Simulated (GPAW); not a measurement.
The Li K edge of atom 3 in LiB (P6_3/mmc), with 3 B at 2.32 Å (trigonal planar, site symmetry -6m2), was computed in 3 ways: excited-electron core hole (neutral cell), full core hole (charged cell) and no core hole. Program and functional: GPAW, LDA, Gaussian full width 0.9 eV up to 4 eV, rising linearly to 3.5 eV at 25 eV; cells of 4 and 12 atoms (the run without a hole in the smaller).

Each run is counted from its own lowest empty level or Fermi level and scaled to a mean of 1 over its first 20 eV.

```tsv
E (eV)	run 1	run 2	run 3
-2.0	0.00	0.00	0.00
-1.5	0.00	0.00	0.00
-1.0	0.00	0.00	0.00
-0.5	0.06	0.05	0.02
0.0	0.26	0.24	0.11
0.5	0.43	0.43	0.19
1.0	0.47	0.47	0.18
1.5	0.66	0.47	0.22
2.0	0.98	0.62	0.28
2.5	1.23	0.95	0.30
3.0	1.60	1.23	0.44
3.5	2.43	1.60	0.65
4.0	2.39	2.47	0.83
4.5	1.53	2.53	1.04
5.0	1.10	1.66	1.15
5.5	1.04	1.14	1.13
6.0	0.96	1.03	1.05
6.5	0.87	0.96	0.95
7.0	0.93	0.87	0.82
7.5	1.13	0.91	0.73
8.0	1.31	1.08	0.79
8.5	1.43	1.29	0.93
9.0	1.49	1.45	1.02
9.5	1.49	1.51	0.97
10.0	1.52	1.49	0.93
10.5	1.62	1.50	1.07
11.0	1.67	1.58	1.39
11.5	1.55	1.64	1.76
12.0	1.30	1.55	2.03
12.5	1.05	1.32	2.13
13.0	0.84	1.07	2.11
13.5	0.69	0.85	2.01
14.0	0.59	0.70	1.84
14.5	0.51	0.59	1.63
15.0	0.44	0.52	1.43
15.5	0.38	0.45	1.25
16.0	0.34	0.39	1.08
16.5	0.33	0.35	0.90
17.0	0.37	0.34	0.75
17.5	0.43	0.37	0.66
18.0	0.50	0.42	0.64
18.5	0.56	0.49	0.67
19.0	0.61	0.55	0.72
19.5	0.64	0.60	0.76
20.0	0.65	0.63	0.79
20.5	0.65	0.64	0.80
21.0	0.63	0.64	0.79
21.5	0.60	0.63	0.77
22.0	0.57	0.60	0.74
22.5	0.55	0.58	0.69
23.0	0.55	0.56	0.66
23.5	0.55	0.54	0.63
24.0	0.55	0.54	0.61
24.5	0.56	0.55	0.61
25.0	0.57	0.56	0.62
25.5	0.57	0.57	0.63
26.0	0.57	0.57	0.65
26.5	0.57	0.57	0.65
27.0	0.57	0.57	0.66
27.5	0.57	0.57	0.66
28.0	0.56	0.57	0.65
28.5	0.55	0.56	0.65
29.0	0.54	0.55	0.64
29.5	0.53	0.54	0.63
30.0	0.51	0.53	0.61
30.5	0.49	0.51	0.60
```

Q: Which run is which?

Run 1: excited-electron core hole (neutral cell) (area from −2 to 6 eV 7.3, main maxima 3.7 eV (2.59), 10.9 eV (1.67) and 20.1 eV (0.65)). Run 2: full core hole (charged cell) (area from −2 to 6 eV 7.2, main maxima 4.3 eV (2.68), 11.5 eV (1.64) and 20.7 eV (0.65)). Run 3: no core hole (area from −2 to 6 eV 3.5, main maxima 5.1 eV (1.15), 9.0 eV (1.02), 12.6 eV (2.14) and 20.5 eV (0.80)). With each curve scaled to its own mean, the area from −2 to 6 eV with the hole is 7.3 against 3.5, and the centre of weight from −1 to 20 eV moves by -2.7 eV: the hole pulls the absorber's empty states down.

Measured cost of this study's runs, whether or not they are used above (GPAW, LDA, LiB, cutoff 500 eV), all on 4 MPI ranks of Intel Xeon 6975P-C (Granite Rapids), shared host:

| run | atoms | k-mesh | spectrum's k-mesh | empty bands | core hole | wall time |
| --- | --- | --- | --- | --- | --- | --- |
| SCF | 4 | 7×7×8 | – | – | – | 6.7 s |
| core-level spectrum | 4 | 10×10×11 | 9×9×10 | 29 | – | 3 min |
| core-level spectrum | 12 | 5×5×5 | 6×6×6 | 80 | XCH | 76 s |
| core-level spectrum | 12 | 5×5×5 | 6×6×6 | 80 | FCH | 76 s |

[Banner, clock and machine lines of the logs are left out without a mark of their own.]

[Logs are printed without paths, hosts, clocks, repeated set-up lines and the standing remarks that a program may print on its own settings, such as how far it seeks lower states.]

[Hosts, paths, dates, database ids (printed as entryN), source tags and the programs' standing remarks are cut or masked in the printed files.]

[Lists of maxima count a maximum above −3 eV only where it reaches 4 % of the highest in the window and stands out from its surroundings by 2 % of it (1.5 % where it reaches 55 %); shoulders and weaker maxima are passed over, and of the rest the first, up to two pre-edge ones and the few strongest are named.]
